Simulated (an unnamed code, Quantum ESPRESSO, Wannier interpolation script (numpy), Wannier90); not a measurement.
# GaFe3: cost and accuracy of the Hall conductivities, part 3 of 3

Cheaper and tighter settings are run for GaFe3. Which results move, and what do they cost?

unnamed code; PBE, plane waves, spinors with spin–orbit coupling; Wannier interpolation.

So far. Step 8 (Self-consistent run, the unnamed code): The run ends ferromagnetic, in the typed pattern. Step 8 (Self-consistent run, the unnamed code): Against the run before, the free energy moves by -132 meV an atom.

### Step 10. Interpolation on dense meshes

Level of this step: Wannier interpolation of PBE plane-wave DFT on spinors with spin-orbit coupling, norm-conserving fully relativistic potentials; rigid bands, intrinsic parts; majority spin along the axis (Wannier interpolation script (numpy)).

The script again builds its own model from the overlaps and sums it.

berry.in

```
seed = w
model = projections
fermi_energy = 17.66998
temperature = 300
threads = 16
electrons = 27
moments = -0.000 -0.000 -0.033  -0.000 -0.000 2.380  0.000 0.000 2.100  0.000 0.000 2.100
meshes = 30 30 30  65 65 65  95 95 95
reduce_mesh = true
outer_window = 7.17 64.74
frozen_window = 7.17 21.67
subspace_iterations = 15
spread_steps = 150
start = atomic
l_leaves_out = 6 7 8  # p shells of the metals
broadening = 0.05
plane = -0.5 -0.0 -0.5  1 0 0  0 0 1
plane_points = 61
node_window = 0.2
node_mesh = 10
tight_binding_limit = true
bands_file = bands.tsv
path = 0 0 0  0.5 0 0.5  0.625 0.25 0.625  0.375 0.375 0.75  0 0 0  0.5 0.5 0.5
check_window = 1.5
```

Started as:

```
python berry.py berry.in
```

The program printed:

```text
Wannier interpolation of Berry-phase quantities

 bands 176, functions 62, k-points 125 (5 5 5), neighbours 8
 states in the outer window: 118 to 141; frozen: 32 to 39
 subspace: Omega_I = 38.5736 A^2 after 15 iterations; least singular value of the projections 9.03e-02; spread descent 20 steps; share on the trial orbitals 0.9895
 total spread 63.9561 A^2
   n      centre (A)                     spread (A^2)
   1    0.0000    0.0000    0.0000     1.1968
   2    0.0000    0.0000    0.0000     1.1794
   3    0.0000    0.0000    0.0000     1.2997
   4    0.0000    0.0000    0.0000     1.2945
   5    0.0000    0.0000    0.0000     1.2997
   6    0.0000    0.0000    0.0000     1.2945
[...]
sums are averaged over 16 operations of the point group (8 with time reversal)
 Fermi level of the model for 27 electrons at 300 K: 17.6472 eV (-23 meV from the typed one)

 bands on the path within 1.5 eV of the Fermi level: miss against the run's own, r.m.s. 3.1 meV, largest 55 meV (2071 levels)
 model ready after 130 s

 anomalous Hall conductivity at the Fermi level (S/cm)
   mesh            T = 0: yz          zx          xy    |  T: yz          zx          xy       seconds   points summed
   30   30   30          0.0         0.0     -1458.9  |         0.0         0.0     -1139.2      57.5     27000
   65   65   65          0.0         0.0     -1633.0  |         0.0         0.0     -1146.1      56.9     24500
   95   95   95          0.0         0.0     -1517.7  |         0.0         0.0     -1160.5     121.6     68750
 mesh 30 30 30: spin Hall z:xy x:yz y:zx    -415.7      14.6      62.9; orbital    1878.8    1865.3    1806.1; Nernst   0.000   0.000   1.084
 mesh 65 65 65: spin Hall z:xy x:yz y:zx    -414.8      15.0      60.2; orbital    1874.2    1861.3    1800.9; Nernst   0.000   0.000   1.154
 mesh 95 95 95: spin Hall z:xy x:yz y:zx    -415.5      21.2      55.3; orbital    1876.1    1863.2    1802.6; Nernst   0.000   0.000   1.104
 without the off-diagonal position elements, mesh 65 65 65, at T:         0.0         0.0     -1144.1
 largest part removed by the averaging on the shifted mesh 30 30 30 (noise of model and mesh): ahc 13, shc 22, ohc 13

 at the Fermi level, T = 300 K: states below 27.000, density of states 4.462 /eV a cell
 anomalous Nernst conductivity yz zx xy (A/(m K)):     0.000     0.000     1.104
 plasma energies xx yy zz (eV):    4.904    4.904    4.884
 spin moment of the model (muB):    0.000    0.000    6.665
 orbital moment about the atoms (muB):   0.0000   0.0000   0.2391
 spin Hall conductivity ((hbar/e) S/cm); rows current, columns field
   x         0.0        0.0        0.0
             0.0        0.0       21.2
             0.0      -55.3        0.0
   y         0.0        0.0      -21.2
             0.0        0.0        0.0
            55.3        0.0        0.0
   z         0.0     -415.5        0.0
           415.5        0.0        0.0
             0.0        0.0        0.0
 orbital (atom-centred) Hall conductivity ((hbar/e) S/cm); rows current, columns field
   x         0.0        0.0        0.0
             0.0        0.0     1863.2
             0.0    -1802.6        0.0
   y         0.0        0.0    -1863.2
             0.0        0.0        0.0
          1802.6        0.0        0.0
   z         0.0     1876.1        0.0
         -1876.1        0.0        0.0
             0.0        0.0        0.0
[...]
curvature map on 61 x 61 points: largest |Omega| x y z (A^2)      369.4      544.5      353.0

 touching points of neighbouring bands within 0.2 eV: 40 found (51 s; the search isn't exhaustive)
    k (fractional)              lower band  E-EF (eV)  Chern number
   0.3149   0.2984  -0.3867       27      -0.119 line or unresolved
   0.0117   0.3189   0.3306       26       0.095 line or unresolved
   0.3189   0.0117   0.3306       26       0.095 line or unresolved
   0.4123  -0.3052  -0.2825       26      -0.144 line or unresolved
  -0.3052   0.4123  -0.2825       26      -0.144 line or unresolved
  -0.2721  -0.3149   0.4130       26      -0.147 line or unresolved
   0.4058   0.1178  -0.4764       26      -0.157 line or unresolved
   0.1178   0.4058  -0.4764       26      -0.157 line or unresolved
   0.4037   0.0084   0.4121       29       0.085 line or unresolved
   0.0084   0.4037   0.4121       29       0.085 line or unresolved
  -0.0865  -0.3958  -0.4823       29       0.150 line or unresolved
  -0.3958  -0.0865  -0.4823       29       0.150 line or unresolved
   0.0394   0.4920  -0.4685       29      -0.052 line or unresolved
   0.4920   0.0394  -0.4685       29      -0.052 line or unresolved
  -0.0732   0.4054   0.3322       26      -0.092 line or unresolved
   0.4054  -0.0732   0.3322       26      -0.092 line or unresolved
   0.4173   0.4173   0.0000       29      -0.009 line or unresolved
  -0.1564   0.4375   0.0000       27      -0.038 line or unresolved
   0.4375  -0.1564   0.0000       27      -0.038 line or unresolved
  -0.0109  -0.0109   0.3576       26       0.101 line or unresolved
   0.4049  -0.0811   0.3238       29       0.068 line or unresolved
  -0.0811   0.4049   0.3238       29       0.068 line or unresolved
  -0.4123  -0.4123   0.0000       28      -0.007 line or unresolved
   0.0109   0.3685   0.0000       26       0.101 line or unresolved
   0.3685   0.0109   0.0000       26       0.101 line or unresolved
   0.1360  -0.3732  -0.4062       28      -0.156 line or unresolved
  -0.3732   0.1360  -0.4062       28      -0.156 line or unresolved
   0.3570  -0.0447   0.4440       29      -0.040 line or unresolved
  -0.0447   0.3570   0.4440       29      -0.040 line or unresolved
   0.4096   0.4096   0.0000       28       0.015 line or unresolved
  -0.0447  -0.4887  -0.4017       29      -0.040 line or unresolved
  -0.4887  -0.0447  -0.4017       29      -0.040 line or unresolved
   0.3085   0.3045  -0.3870       27      -0.117 line or unresolved
   0.4329   0.1732   0.0000       26      -0.038 line or unresolved
   0.1732   0.4329   0.0000       26      -0.038 line or unresolved
   0.2346   0.2346  -0.2073       27      -0.019 line or unresolved
  -0.3407  -0.0154  -0.3562       26       0.043 line or unresolved
  -0.0154  -0.3407  -0.3562       26       0.043 line or unresolved
   0.4375   0.4375  -0.4061       27      -0.038 line or unresolved
  -0.1070   0.4331   0.3262       27      -0.171 line or unresolved

 done after 490 s
```

Run time: 8.2 min. Hardware: 16 threads of Arm Neoverse N1, shared host; peak memory 2.3 GiB.

Counting electrons on the dense mesh moves the Fermi energy by -23 meV from the typed one; the mesh and smearing of the self-consistent run and the miss of the model all enter. All sums of the script use the moved value.

The model follows the run's bands within 1.5 eV of the Fermi energy to 3.1 meV r.m.s. and 55 meV at worst, inside the 50 and 400 meV that were set as limits.

On the meshes from coarse to fine the Hall conductivity along the spin axis at 300 K reads -1139, -1146 and -1161 S/cm. The last step changes it by about 1 %, so at the Fermi energy the sum has settled for this model.

On the meshes from coarse to fine the spin Hall component z:xy at 300 K reads -416, -415 and -416 (hbar/e) S/cm. The last step changes it by under 1 %, so at the Fermi energy the sum has settled for this model.

### Step 11. Trends

```csv
run,Hall conductivity along the spin axis (S/cm),spin Hall conductivity ((hbar/e) S/cm),"miss along the path near the Fermi energy, r.m.s. (eV)"
"860 eV, SCF 5×5×5, Wannier 4×4×4",-1093,-417,0.00856
"980 eV, SCF 6×6×6, Wannier 4×4×4",-1123,-415,0.00904
"1220 eV, SCF 8×8×8, Wannier 5×5×5",-1160,-416,0.00308
```

The runs together. Anomalous Hall conductivity against shift of the Fermi energy, zero at the neutral filling:

```csv
shift of the Fermi energy (eV),"860 eV, SCF 5×5×5, Wannier 4×4×4 (S/cm)","980 eV, SCF 6×6×6, Wannier 4×4×4 (S/cm)","1220 eV, SCF 8×8×8, Wannier 5×5×5 (S/cm)"
-1.50,-464,-599,-597
-1.40,-159,-191,-144
-1.30,-256,-256,-254
-1.20,-230,-328,-307
-1.10,-234,-199,-206
-1.00,-109,-142,-150
-0.90,-97.9,-512,-342
-0.80,-605,-782,-794
-0.65,-1428,-1545,-1527
-0.55,-902,-622,-642
-0.45,-632,-601,-613
-0.35,-834,-877,-847
-0.25,-610,-472,-473
-0.15,-268,-235,-202
-0.05,-837,-893,-924
0.00,-1093,-1123,-1160
0.05,-1041,-1075,-1074
0.15,-551,-586,-556
0.25,-398,-393,-389
0.35,-409,-397,-396
0.45,-122,-110,-131
0.55,-62.5,-46.2,-71.8
0.65,-140,-29.9,-48.4
0.80,-38.9,-30.9,-24.8
0.90,-28.5,-26.4,-35.3
1.00,-49.7,-50,-66.4
1.10,-37.6,-76.6,-86.1
1.20,-0.9,-31.5,-29
1.30,290,273,238
1.40,806,656,630
1.50,1090,904,777
```

### Step 12. Outcome

| Item | Value |
| --- | --- |
| Hall conductivity along the spin axis, 860 eV, SCF 5×5×5, Wannier 4×4×4 | -1093 S/cm |
| Hall conductivity along the spin axis, 980 eV, SCF 6×6×6, Wannier 4×4×4 | -1123 S/cm |
| Hall conductivity along the spin axis, 1220 eV, SCF 8×8×8, Wannier 5×5×5 | -1160 S/cm |

What this shows: From the first to the last of the runs compared the Hall conductivity along the spin axis goes from -1093 to -1160 S/cm; the last two runs differ by about 37, less than the last mesh step of their own sums (78), so at the Fermi energy no effect of these settings is shown. The key l_leaves_out is set in some of the runs alone, so the orbital Hall values in their logs rest on different operators. The spin Hall value goes -417 → -415 → -416. Some of the Wannier steps also ran the program's own minimisation, which isn't used in the sums. Even the last cutoff lies under the one recommended for the potentials. The net moment goes 6.48 → 6.61 → 6.62 μB, and the miss along the path 8.6 → 9.0 → 3.1 meV. Only the intrinsic part is computed; wherever there are carriers, scattering adds side-jump and skew parts of either sign. The typed magnetic state was kept.

Computed beside measured (sizes) at 200 K:

```csv
run,computed (A/(m K)),measured,ratio
"860 eV, SCF 5×5×5, Wannier 4×4×4",1.42,5.2,0.27
"980 eV, SCF 6×6×6, Wannier 4×4×4",1.11,5.2,0.21
"1220 eV, SCF 8×8×8, Wannier 5×5×5",0.818,5.2,0.16
```

Verdict: The last run gives 0.16 of the measured value, a clear miss. The computed Nernst values are in doubt, as told above, and sizes hide their signs. Measured values hold side-jump and skew-scattering parts, disorder and temperature, and differ between samples; the intrinsic part is sensitive to where the functional puts states near the Fermi energy.

[Logs and program files are shortened in this print: banners, set-up blocks, solver, clock and traceback lines can be left out without a mark of their own.]

[Logs are printed without paths, hosts, clocks, repeated set-up lines and the standing remarks that a program may print on its own settings, such as how far it seeks lower states.]

[Hosts, paths, dates, database ids (printed as entryN), source tags and the programs' standing remarks are cut or masked in the printed files.]

[Where a cell is said to come from a database of computed structures, the database is the Materials Project.]

[Lattice constants of own cells that a recipe calls measured were typed without a cited source.]

[This study's Quantum ESPRESSO runs used version 7.5.]
